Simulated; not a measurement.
# Charge state −1 of Bi_Si in SiC (P6_3mc)

Wanted: the geometry of Bi_Si at charge −1 in SiC (P6_3mc), and the states that it brings. We take a cell of 108 host atoms with 1 Si taken out and 1 Bi put in.

Method: plane-wave PAW DFT, r2SCAN; relaxation and single points of a defect supercell at fixed charge in a uniform background.

## (1) Starting point

The cell holds 108 atoms: 53 Si, 54 C and 1 Bi. Its edges and angles: a = 9.236 Å, b = 9.236 Å, c = 15.108 Å, α = 90.0°, β = 90.0°, γ = 120.0°. It derives from SiC (space group P6_3mc). Nearest the centre at fractional (0.667, 0.667, 0.500): Bi101 at 0.00 Å, C71 at 1.89 Å, C107 at 1.89 Å, C59 at 1.89 Å, C104 at 1.89 Å, Si77 at 3.08 Å, Si53 at 3.08 Å, Si5 at 3.08 Å. The cell carries charge −1.

Known beforehand: the electronic dielectric constant, (7.09, 7.09, 7.35), and the static one, (10.43, 10.43, 10.95), computed on the host (DFPT, PBEsol, on the r2SCAN cell), and a cell off the functional's own equilibrium shifts the ionic part.

The cell's shortest repeat is 9.2 Å.

The run is spin-polarised, with the moment locked to 2 μB.

## (2) Geometry, r2SCAN

Random displacements of about 0.05 Å break the site symmetry at the start, so that the relaxation can reach a distorted minimum if there is one. Forces are taken at one point at (¼, ¼, ¼). The cell holds 1 electron more than the neutral one, with a uniform background that keeps it neutral on the whole. The moment is locked at 2 μB to get this spin state; other moments, where tried, are runs of their own.

The input, qm1_M2.relax/input.yaml:

```yaml
crystal:
  lattice:
    - [9.23599493, 0.0, 0.0]
    - [-4.61799746, 7.99860624, 0.0]
    - [0.0, 0.0, 15.1078644]
  atoms:
    - { symbol: Si, position: [0.11111111, 0.22222222, 0.8329854] }
    - { symbol: Si, position: [0.22222222, 0.11111111, 0.3329854] }
[... 2 atom lines left out ...]
    - { symbol: Si, position: [0.0, 0.0, 0.49972248] }
[... 2 atom lines left out ...]
    - { symbol: C, position: [0.0, 0.0, 0.37436694] }
[... 2 atom lines left out ...]
    - { symbol: C, position: [0.22222222, 0.11111111, 0.54152848] }
[... 2 atom lines left out ...]
    - { symbol: Si, position: [0.22222222, 0.44444444, 0.3329854] }
    - { symbol: Si, position: [0.22222222, 0.44444444, 0.66650102] }
[... 7 atom lines left out ...]
    - { symbol: C, position: [0.22222222, 0.44444444, 0.54152848] }
[... 5 atom lines left out ...]
    - { symbol: Si, position: [0.0, 0.66666667, 0.49972248] }
[... 2 atom lines left out ...]
    - { symbol: C, position: [0.0, 0.66666667, 0.37436694] }
    - { symbol: C, position: [0.11111111, 0.88888889, 0.70799668] }
[... 1 atom line left out ...]
    - { symbol: C, position: [0.22222222, 0.77777778, 0.54152848] }
[... 5 atom lines left out ...]
    - { symbol: Si, position: [0.33333333, 0.0, 0.49972248] }
[... 3 atom lines left out ...]
    - { symbol: C, position: [0.44444444, 0.22222222, 0.70799668] }
[... 1 atom line left out ...]
    - { symbol: C, position: [0.55555556, 0.11111111, 0.54152848] }
[... 2 atom lines left out ...]
    - { symbol: Si, position: [0.55555556, 0.44444444, 0.3329854] }
    - { symbol: Si, position: [0.55555556, 0.44444444, 0.66650102] }
[... 1 atom line left out ...]
    - { symbol: Si, position: [0.33333333, 0.33333333, 0.49972248] }
[... 2 atom lines left out ...]
    - { symbol: C, position: [0.33333333, 0.33333333, 0.37436694] }
    - { symbol: C, position: [0.44444444, 0.55555556, 0.70799668] }
    - { symbol: C, position: [0.55555556, 0.44444444, 0.20799668] }
    - { symbol: C, position: [0.55555556, 0.44444444, 0.54152848] }
[... 2 atom lines left out ...]
    - { symbol: Si, position: [0.55555556, 0.77777778, 0.3329854] }
    - { symbol: Si, position: [0.55555556, 0.77777778, 0.66650102] }
[... 1 atom line left out ...]
    - { symbol: Si, position: [0.33333333, 0.66666667, 0.49972248] }
[... 2 atom lines left out ...]
    - { symbol: C, position: [0.33333333, 0.66666667, 0.37436694] }
    - { symbol: C, position: [0.44444444, 0.88888889, 0.70799668] }
    - { symbol: C, position: [0.55555556, 0.77777778, 0.20799668] }
    - { symbol: C, position: [0.55555556, 0.77777778, 0.54152848] }
[... 2 atom lines left out ...]
    - { symbol: Si, position: [0.88888889, 0.11111111, 0.3329854] }
    - { symbol: Si, position: [0.88888889, 0.11111111, 0.66650102] }
[... 1 atom line left out ...]
    - { symbol: Si, position: [0.66666667, 0.0, 0.49972248] }
[... 2 atom lines left out ...]
    - { symbol: C, position: [0.66666667, 0.0, 0.37436694] }
[... 2 atom lines left out ...]
    - { symbol: C, position: [0.88888889, 0.11111111, 0.54152848] }
[... 2 atom lines left out ...]
    - { symbol: Si, position: [0.88888889, 0.44444444, 0.3329854] }
    - { symbol: Si, position: [0.88888889, 0.44444444, 0.66650102] }
[... 1 atom line left out ...]
    - { symbol: Si, position: [0.66666667, 0.33333333, 0.49972248] }
[... 2 atom lines left out ...]
    - { symbol: C, position: [0.66666667, 0.33333333, 0.37436694] }
    - { symbol: C, position: [0.77777778, 0.55555556, 0.70799668] }
[... 1 atom line left out ...]
    - { symbol: C, position: [0.88888889, 0.44444444, 0.54152848] }
[... 2 atom lines left out ...]
    - { symbol: Si, position: [0.88888889, 0.77777778, 0.3329854] }
    - { symbol: Si, position: [0.88888889, 0.77777778, 0.66650102] }
[... 1 atom line left out ...]
    - { symbol: Bi, position: [0.66666667, 0.66666667, 0.49972248] }
[... 2 atom lines left out ...]
    - { symbol: C, position: [0.66666667, 0.66666667, 0.37436694] }
    - { symbol: C, position: [0.77777778, 0.88888889, 0.70799668] }
    - { symbol: C, position: [0.88888889, 0.77777778, 0.20799668] }
    - { symbol: C, position: [0.88888889, 0.77777778, 0.54152848] }
    - { symbol: C, position: [0.77777778, 0.88888889, 0.04152848] }
  host:
    repeats: [3, 3, 1]
    atoms:
      - { symbol: Si, position: [0.33333333, 0.66666667, 0.8329854] }
      - { symbol: Si, position: [0.66666667, 0.33333333, 0.3329854] }
      # ... 10 more atoms of the perfect host
total_charge: -1
basis:
  ecutwfc: 500
  xc_grid: 2
hamiltonian:
  xc: r2scan
  pseudopotentials: { kind: paw, paw: { folder: soft_1 } }
kpoints:
  mp_grid: { grid: [1, 1, 1], shift: [0.25, 0.25, 0.25] }
magnetization:
  spin_polarized: true
  initial_magnetization: 2
  spin_locking: { lock_magnetization: hard }
scf:
  occupations: { method: fixed }
  max_iter: 80
output:
  forces: true
  charged_corrections:
    epsilon: [7.09, 7.09, 7.35]
    static_epsilon: [10.43, 10.43, 10.95]
    defect_position: [0.666667, 0.666667, 0.499722]
relax:
  f_tol: 0.02
  max_steps: 80
  random_displacement: { amplitude: 0.05, seed: 600 }
checkpoint:
  write: "../qm1_M2.relax.run"
  compress: false
  write_wavefunctions: true
  write_every: 100000
```

The run is started by

```bash
$ dft run input.yaml --threads 4 --pin off --max-ram 15073MiB --backend cpu --events-out ev --progress --plain --runs-dir out
```

Numbers of over 12 decimals in the logs are rounded to 6 here.

Output:

```text
[... repeated set-up lines and file paths are left out, and long positions are rounded to six places ...]
Warning: This run holds its total moment fixed (magnetization.spin_locking.lock_magnetization: hard) and mixes its density by anderson or broyden (scf.mixing.algorithm, typed or taken by auto). [...]
Engine: dft, aarch64-unknown-linux-gnu
Pseudopotentials: kind: paw
Pseudopotential: Si, paw, valence charge 4, recommended cutoff 500 eV (meta_gga), soft_1/Si.paw
Pseudopotential: C, paw, valence charge 4, recommended cutoff 500 eV (meta_gga), soft_1/C.paw
Pseudopotential: Bi, paw, valence charge 15, recommended cutoff 500 eV (meta_gga), soft_1/Bi.paw
Functional definition: r2SCAN
  parameter k0 = 0.174
  parameter k1 = 0.065
  parameter a1 = 4.9479
  exchange = r2scan_x(k0 = k0, k1 = k1, a1 = a1)
  correlation = r2scan_c
Crystal: 108 atoms, lattice volume = 1116.095 Å³
Basis set: ecut = 500 eV, 28399 PW (Γ), exchange–correlation on 144×144×240 points (8 copies of the dense FFT grid, shifted against one another)
Bands: 331, of which v1, the nominal top of the filled ones, is band 222 counted from 1 (221 counted from 0)
Symmetry: 1 space group operations
k-points: 1
Non-local potential: Si, projectors of the file, l = 0: 2, l = 1: 2, l = 2: 1
Non-local potential: C, projectors of the file, l = 0: 2, l = 1: 2, l = 2: 1
Non-local potential: Bi, projectors of the file, l = 0: 2, l = 1: 2, l = 2: 2, l = 3: 1
PAW form: soft (Blöchl's): semilocal exchange-correlation on the pseudo side does not see the compensation charge
PAW frozen core: Si, regenerated for the run's functional (the file was generated under x = pbe(κ = 0.804, μ = 0.219515), c = pbe(β = 0.066725))
PAW frozen core: C, regenerated for the run's functional (the file was generated under x = pbe(κ = 0.804, μ = 0.219515), c = pbe(β = 0.066725))
PAW frozen core: Bi, regenerated for the run's functional (the file was generated under x = pbe(κ = 0.804, μ = 0.219515), c = pbe(β = 0.066725))
PAW one-centre angular grid: Si, 302 points (default); XC on 160 Gauss nodes
PAW one-centre angular grid: C, 302 points (default); XC on 219 of its mesh's 2255 points in the sphere
PAW one-centre angular grid: Bi, 590 points (default); XC on 160 Gauss nodes
Initial density: superposition of atomic densities (chi_scale 0.1, normalization cell)
Starting moments: Σ|m| = 2 μB on 108 of 108 sites
Initial wavefunctions: pseudopotential atomic-orbital guess
Functional: x = r2scan, c = r2scan; τ floored in thin density (d = 2e-4 eV/Å³)
SCF iter   1: F=—  HF=-59955.958403 eV  |F-HF|=—  |Δ(HF+E_count)|=         —  Δρ=7.21e-2 (↑7.11e-2 ↓7.21e-2)  dr2=2.85e2  dr2_τ=7.55e0  dr2_m=8.73e-3  M=2.000 μB ∫|m|=2.000 μB  β_m=1.20  ethr=3.10e-3  ⟨swp⟩=5.0  Hψ=2252  notcnv=0  defer=210
preconditioner: auto → Resta (q_TF=auto, 2.340 Å⁻¹)  ε∞=3.8  [insulator: Δε(μ)=0.243 eV  Ē_g=13.781 eV  n_scr=244 (ndim 8)  ℏωp=23.2 eV  f_vac=0.000  ε∞_Penn≈3.8]
spin=Collinear: Resta preconditioning applied to the charge; magnetization (m = ρ↑ − ρ↓) channel mixes plain (no charge-response kernel on spin).
SCF iter   2: F=—  HF=-59899.963358 eV  |F-HF|=—  |Δ(HF+E_count)|=    5.60e1  Δρ=4.17e-2 (↑4.16e-2 ↓4.17e-2)  dr2=9.31e1  dr2_τ=3.83e-1  dr2_m=1.18e-3  M=2.000 μB ∫|m|=2.070 μB  β_m=1.20  ethr=3.10e-3  ⟨swp⟩=3.0  Hψ=1125  notcnv=0  defer=214  κ⁻¹=1.0e0(r=1)
SCF iter   3: F=—  HF=-59882.377815 eV  |F-HF|=—  |Δ(HF+E_count)|=    1.76e1  Δρ=1.57e-2 (↑1.57e-2 ↓1.56e-2)  dr2=7.73e0  dr2_τ=3.41e-2  dr2_m=6.30e-4  M=2.000 μB ∫|m|=2.132 μB  β_m=1.20  ethr=3.10e-3  ⟨swp⟩=3.0  Hψ=1020  notcnv=0  defer=211  κ⁻¹=6.2e-2(r=2)
SCF iter   4: F=—  HF=-59883.063252 eV  |F-HF|=—  |Δ(HF+E_count)|=   6.85e-1  Δρ=1.04e-2 (↑1.04e-2 ↓1.03e-2)  dr2=2.70e0  dr2_τ=1.46e-2  dr2_m=3.37e-4  M=2.000 μB ∫|m|=2.118 μB  β_m=1.20  ethr=1.74e-3  ⟨swp⟩=3.0  Hψ=950  notcnv=0  defer=214  κ⁻¹=4.5e-3(r=3)
SCF iter   5: F=—  HF=-59883.462520 eV  |F-HF|=—  |Δ(HF+E_count)|=   3.99e-1  Δρ=2.26e-3 (↑2.23e-3 ↓2.26e-3)  dr2=1.58e-1  dr2_τ=1.17e-3  dr2_m=8.25e-4  M=2.000 μB ∫|m|=2.103 μB  β_m=1.20  ethr=6.08e-4  ⟨swp⟩=2.0  Hψ=459  notcnv=0  defer=214  κ⁻¹=9.7e-4(r=4)
SCF iter   6: F=—  HF=-59883.519802 eV  |F-HF|=—  |Δ(HF+E_count)|=   5.73e-2  Δρ=7.93e-4 (↑7.91e-4 ↓7.93e-4)  dr2=4.92e-2  dr2_τ=1.24e-4  dr2_m=1.62e-4  M=2.000 μB ∫|m|=2.104 μB  β_m=1.20  ethr=3.56e-5  ⟨swp⟩=3.0  Hψ=842  notcnv=0  defer=214  κ⁻¹=3.8e-5(r=5)
SCF iter   7: F=—  HF=-59883.518789 eV  |F-HF|=—  |Δ(HF+E_count)|=   1.01e-3  Δρ=6.35e-4 (↑6.35e-4 ↓6.13e-4)  dr2=1.17e-2  dr2_τ=1.08e-4  dr2_m=1.96e-5  M=2.000 μB ∫|m|=2.098 μB  β_m=1.20  ethr=1.11e-5  ⟨swp⟩=3.5  Hψ=616  notcnv=0  defer=214  κ⁻¹=3.5e-5(r=6)
SCF iter   8: F=—  HF=-59883.521349 eV  |F-HF|=—  |Δ(HF+E_count)|=   2.56e-3  Δρ=2.77e-4 (↑2.63e-4 ↓2.77e-4)  dr2=4.39e-3  dr2_τ=1.72e-5  dr2_m=2.19e-5  M=2.000 μB ∫|m|=2.098 μB  β_m=1.20  ethr=2.64e-6  ⟨swp⟩=3.0  Hψ=842  notcnv=0  defer=214  κ⁻¹=3.9e-6(r=7)
SCF iter   9: F=—  HF=-59883.521168 eV  |F-HF|=—  |Δ(HF+E_count)|=   1.81e-4  Δρ=1.92e-4 (↑1.92e-4 ↓1.90e-4)  dr2=1.89e-3  dr2_τ=6.07e-6  dr2_m=6.11e-6  M=2.000 μB ∫|m|=2.099 μB  β_m=1.20  ethr=9.88e-7  ⟨swp⟩=2.0  Hψ=773  notcnv=0  defer=214  κ⁻¹=2.5e-6(r=8)
SCF iter  10: F=—  HF=-59883.521566 eV  |F-HF|=—  |Δ(HF+E_count)|=   3.98e-4  Δρ=3.80e-5 (↑3.80e-5 ↓3.19e-5)  dr2=5.67e-5  dr2_τ=3.68e-7  dr2_m=1.77e-6  M=2.000 μB ∫|m|=2.098 μB  β_m=1.20  ethr=4.26e-7  ⟨swp⟩=2.5  Hψ=967  notcnv=0  defer=214  κ⁻¹=8.9e-7(r=8)
SCF iter  11: F=—  HF=-59883.521564 eV  |F-HF|=—  |Δ(HF+E_count)|=   1.69e-6  Δρ=2.06e-5 (↑2.03e-5 ↓2.06e-5)  dr2=2.78e-5  dr2_τ=6.70e-8  dr2_m=1.62e-7  M=2.000 μB ∫|m|=2.098 μB  β_m=1.20  ethr=1.28e-8  ⟨swp⟩=2.0  Hψ=838  notcnv=0  defer=214  κ⁻¹=1.9e-6(r=8)
SCF iter  12: F=—  HF=-59883.521557 eV  |F-HF|=—  |Δ(HF+E_count)|=   7.66e-6  Δρ=8.69e-6 (↑8.69e-6 ↓8.30e-6)  dr2=5.34e-6  dr2_τ=1.92e-8  dr2_m=5.32e-8  M=2.000 μB ∫|m|=2.098 μB  β_m=1.20  ethr=2.25e-9  ⟨swp⟩=3.0  Hψ=2004  notcnv=0  κ⁻¹=7.3e-7(r=8)
SCF iter  13: F=-59883.521557 eV  HF=-59883.521557 eV  |F-HF|=1.66e-7  |Δ(HF+E_count)|=   1.01e-7  Δρ=4.43e-6 (↑4.24e-6 ↓4.43e-6)  dr2=6.48e-7  dr2_τ=3.90e-9  dr2_m=5.08e-9  M=2.000 μB ∫|m|=2.098 μB  ethr=1.20e-9  ⟨swp⟩=3.5  Hψ=1546  notcnv=0
SCF 1 converged in 13 iterations: F = -59883.521557 eV  dr2 = 6.48e-7
  greatest PAW one-centre occupation: 0.988 electrons in one spin orbital (limit 2), on the Bi atom at site 100 (counted from 0), in its partial waves of l = 2
[...]
SCF iter   1: F=—  HF=-59891.010120 eV  |F-HF|=—  |Δ(HF+E_count)|=         —  Δρ=3.95e-5 (↑3.84e-5 ↓3.95e-5)  dr2=7.22e-5  dr2_τ=2.05e-5  dr2_m=4.20e-8  M=2.000 μB ∫|m|=2.087 μB  β_m=1.20  ethr=2.25e-7  ⟨swp⟩=4.5  Hψ=1255  notcnv=0  defer=214
SCF iter   2: F=—  HF=-59891.009695 eV  |F-HF|=—  |Δ(HF+E_count)|=   4.25e-4  Δρ=2.88e-5 (↑2.86e-5 ↓2.88e-5)  dr2=3.78e-5  dr2_τ=4.90e-8  dr2_m=2.81e-9  M=2.000 μB ∫|m|=2.087 μB  β_m=1.20  ethr=1.63e-8  ⟨swp⟩=3.0  Hψ=1239  notcnv=0  defer=210  κ⁻¹=1.0e0(r=1)
SCF iter   3: F=—  HF=-59891.009687 eV  |F-HF|=—  |Δ(HF+E_count)|=   7.30e-6  Δρ=1.27e-5 (↑1.27e-5 ↓1.27e-5)  dr2=6.79e-6  dr2_τ=2.05e-8  dr2_m=1.46e-9  M=2.000 μB ∫|m|=2.087 μB  β_m=1.20  ethr=8.52e-9  ⟨swp⟩=2.0  Hψ=834  notcnv=0  defer=210  κ⁻¹=3.1e-1(r=2)
SCF iter   4: F=—  HF=-59891.009687 eV  |F-HF|=—  |Δ(HF+E_count)|=   6.42e-7  Δρ=4.83e-6 (↑4.77e-6 ↓4.83e-6)  dr2=9.99e-7  dr2_τ=3.63e-9  dr2_m=6.77e-10  M=2.000 μB ∫|m|=2.087 μB  β_m=1.20  ethr=1.53e-9  ⟨swp⟩=2.0  Hψ=780  notcnv=0  defer=210  κ⁻¹=1.0e-2(r=3)
SCF iter   5: F=—  HF=-59891.009687 eV  |F-HF|=—  |Δ(HF+E_count)|=   1.20e-7  Δρ=2.01e-6 (↑2.01e-6 ↓2.00e-6)  dr2=1.58e-7  dr2_τ=5.84e-10  dr2_m=4.01e-10  M=2.000 μB ∫|m|=2.087 μB  β_m=1.20  ethr=2.25e-10  ⟨swp⟩=2.0  Hψ=780  notcnv=0  defer=210  κ⁻¹=8.8e-4(r=4)
SCF iter   6: F=-59891.009687 eV  HF=-59891.009687 eV  |F-HF|=3.41e-9  |Δ(HF+E_count)|=   3.26e-8  Δρ=1.09e-6 (↑1.08e-6 ↓1.09e-6)  dr2=4.92e-8  dr2_τ=2.02e-10  dr2_m=3.60e-10  M=2.000 μB ∫|m|=2.087 μB  ethr=2.25e-11  ⟨swp⟩=3.5  Hψ=1560  notcnv=0
SCF 6 converged in 6 iterations: F = -59891.009687 eV  dr2 = 4.92e-8
relax step   6: F+E_penalty+E_count = -59891.00968682 eV  Δ(F+E_penalty+E_count) = -9.150e-5 eV  max|allowed force component| = 1.028e-2 eV/Å  Δτ_max = 0.0013 Å  (6 SCF iters, accepted)
NSCF: frozen V_eff on 1 k-points
the band table was solved once a step of the walk had ended and its energy, with any forces and stress, was formed, with the checks that follow a solve (3509 applications of the Hamiltonian). They found nothing against the state; [...]
iter 1 solved again at ethr=1.12e-11 eV; its pass at ethr=3.10e-3 eV (dr2=4.96e-8 eV) is discarded
SCF iter   1: F=—  HF=-59891.009687 eV  |F-HF|=—  |Δ(HF+E_count)|=         —  Δρ=1.09e-6 (↑1.08e-6 ↓1.09e-6)  dr2=4.93e-8  dr2_τ=2.02e-10  dr2_m=3.61e-10  M=2.000 μB ∫|m|=2.087 μB  β_m=1.20  ethr=1.12e-11  ⟨swp⟩=1.0  Hψ=1840  notcnv=0
SCF iter   2: F=-59891.009687 eV  HF=-59891.009687 eV  |F-HF|=5.43e-9  |Δ(HF+E_count)|=   5.76e-9  Δρ=8.09e-7 (↑8.04e-7 ↓8.09e-7)  dr2=2.10e-8  dr2_τ=9.62e-11  dr2_m=1.45e-11  M=2.000 μB ∫|m|=2.087 μB  ethr=1.11e-11  ⟨swp⟩=3.0  Hψ=1153  notcnv=0
SCF 7 converged in 2 iterations: F = -59891.009687 eV  dr2 = 2.10e-8
NSCF: frozen V_eff on 1 k-points
the band table was solved once a step of the walk had ended and its energy, with any forces and stress, was formed, with the checks that follow a solve (2143 applications of the Hamiltonian). They found nothing against the state; [...]
SCF converged after 2 iterations
Stability not checked: this state was not tested for a lower state beside it, because the mixer in use, unlike msr1, does not test its closes by its own steps (another_mixer; see scf.mixing.algorithm and scf.lower_state_search)
Magnetization: 2.0000 μB (223.0000 up, 221.0000 down)
Absolute magnetization: 2.0924 μB (∫|ρ↑−ρ↓|, with the PAW one-centre terms)
Spin contamination: 0.0015 ħ² per cell (⟨S²⟩ above its minimum at these occupations)
Per-site moments (μB) at R_I (Å): [(0.0027404, 0.775106), (0.00378943, 0.775005), (0.00666742, 0.775230), [... 105 left out ...]
Free energy (F): -59891.009687 eV
Harris-Foulkes:  -59891.009687 eV  (|F-HF|=5.43e-9)
Internal energy: -59891.009687 eV  (E = F + TS)
E sigma→0 (E₀):  -59891.009687 eV
Fermi energy:    12.385902 (↑ 12.385902, ↓ 9.357333) eV
--- Per-component energies (eV) ---
  E_band       = 1332.646942
  E_kinetic    = 7461.148339
  E_local      = -6729.617560  (includes V_loc(G=0)·N_el)
  E_nonlocal   = 2776.988303
  E_hartree    = 2404.864420
  E_xc         = -5580.839765
  E_vxc        = -6474.169118  (∫ρ·V_xc dr)
  E_paw        = -43651.380273  (= ΣΔE_a)
  E_vpaw       = -815.741192  (= ΣTr[D̂ρ^β])
  E_aug_tail   = 0.000917  (compensation charges beyond the density's cutoff)
  E_vtau       = 304.308890  (kinetic-family band-sum trace: ∫τ·v_τ [+ j·A + Jᵃ·Aᵃ] dr)
  E_ewald      = -16567.660685
  E_core_change = -4.513382  (= ΣΔE_core)
  E_smearing   = -0.000000  (= −TS)
  E_closure    = 0.000000  (closes the sum)
  E_deformation_potential = -18.317105  (in the stress; not in F)
  Σ components = -59891.009687   (vs F -59891.009687, Δ=0.00e0)
--- Forces (eV/Å), atoms counted from 1 ---
  atom   1  Si     0.00106810     0.00175005     0.00009118
  atom   2  Si    -0.00007614    -0.00246922    -0.00008892
  [... 2 atoms left out ...]
  atom   5  Si    -0.00316565    -0.00039191    -0.00006929
  [... 47 atoms left out ...]
  atom  53  Si    -0.00104839    -0.00109100     0.00050175
  [... 5 atoms left out ...]
  atom  59  C      0.00020741     0.00016044    -0.00065078
  [... 5 atoms left out ...]
  atom  65  Si     0.00074521     0.00189776     0.00010442
  [... 5 atoms left out ...]
  atom  71  C     -0.00090370    -0.00077863     0.00053771
  [... 5 atoms left out ...]
  atom  77  Si    -0.00040676    -0.00017216    -0.00068486
  [... 11 atoms left out ...]
  atom  89  Si     0.00025541    -0.00227122    -0.00040995
  [... 11 atoms left out ...]
  atom 101  Bi     0.00013207     0.00625647     0.00976119
  [... 2 atoms left out ...]
  atom 104  C      0.00026577    -0.00165308    -0.00043830
  [... 2 atoms left out ...]
  atom 107  C      0.00223991     0.00103794    -0.00060069
  [... 1 atom left out ...]
  max |Σ_I F_I| component: 5.76e-2 eV/Å
--- Charged-cell corrections in eV (Makov–Payne, q = -1.000 e, ε = [10.430, 10.430, 10.950]) ---
  F (periodic)     = -59891.009687  (uncorrected; the corrections below are reported, never added to it)
  E_corr1          = +0.166523  (monopole, q²α_M/2ε̄L, of the cell on which ε is isotropic)
  F Makov-Payne    = -59890.843164  (F + E_corr1; no measured alignment; for a localised charge, not one spread in a band: unchecked)
  no potential alignment in this run, which stands beside a crystal: run the host's input off dft write-host-input, and read the two finished runs by dft place-levels (neither reads a slab, a wire or a sheet, whose cell leaves a vacuum)
--- Band table (eV) ---
  k-point 0 ↑: bands = ["-14.0460", "-14.0355", "-14.0328", "-13.8633", [... 323 left out ...] "18.3445", "18.3890", "18.4105", "18.4407"]
  k-point 0 ↓: bands = ["-14.0394", "-14.0259", "-14.0258", "-13.8551", [... 323 left out ...] "18.3805", "18.4274", "18.4527", "18.4818"]
--- Relaxed structure (6 steps of the walk, 6 accepted, 0 SCFs on fresh bases) ---
  F+E_penalty+E_count = -59891.00968682 eV   max|allowed force component| = 1.028e-2 eV/Å
  atoms:
    - { symbol: Si, position: [0.112899, 0.220910, 0.833433] }
    - { symbol: Si, position: [0.221249, 0.112189, 0.332249] }
    [... 2 atoms left out ...]
    - { symbol: Si, position: [0.005284, 0.006866, 0.499907] }
    [... 47 atoms left out ...]
    - { symbol: Si, position: [0.326435, 0.328090, 0.499900] }
    [... 5 atoms left out ...]
    - { symbol: C, position: [0.539342, 0.415241, 0.547907] }
    [... 5 atoms left out ...]
    - { symbol: Si, position: [0.327531, 0.667069, 0.500174] }
    [... 5 atoms left out ...]
    - { symbol: C, position: [0.541818, 0.790858, 0.547892] }
    [... 5 atoms left out ...]
    - { symbol: Si, position: [0.665998, 0.005607, 0.500178] }
    [... 11 atoms left out ...]
    - { symbol: Si, position: [0.665425, 0.327599, 0.500217] }
    [... 11 atoms left out ...]
    - { symbol: Bi, position: [0.667255, 0.666547, 0.499558] }
    [... 2 atoms left out ...]
    - { symbol: C, position: [0.664674, 0.668320, 0.357883] }
    [... 2 atoms left out ...]
    - { symbol: C, position: [0.918392, 0.793968, 0.548088] }
    [... 1 atom left out ...]
```

Elapsed: 8.1 min, on 4 threads of Arm Neoverse V1, shared host; peak memory 5.4 GiB.

(Part 1 of 2 ends here.)

[Logs are printed without paths, hosts, clocks, repeated set-up lines and the standing remarks that a program may print on its own settings, such as how far it seeks lower states.]

[Hosts, paths, dates, database ids (printed as entryN), source tags and the programs' standing remarks are cut or masked in the printed files.]

[A defect's name tells the site on which it was built; relaxed atoms can leave that site.]

[For some hosts the program warned that the k-mesh of the response run may be too coarse for force constants and the static dielectric constant; such warnings are not shown here.]
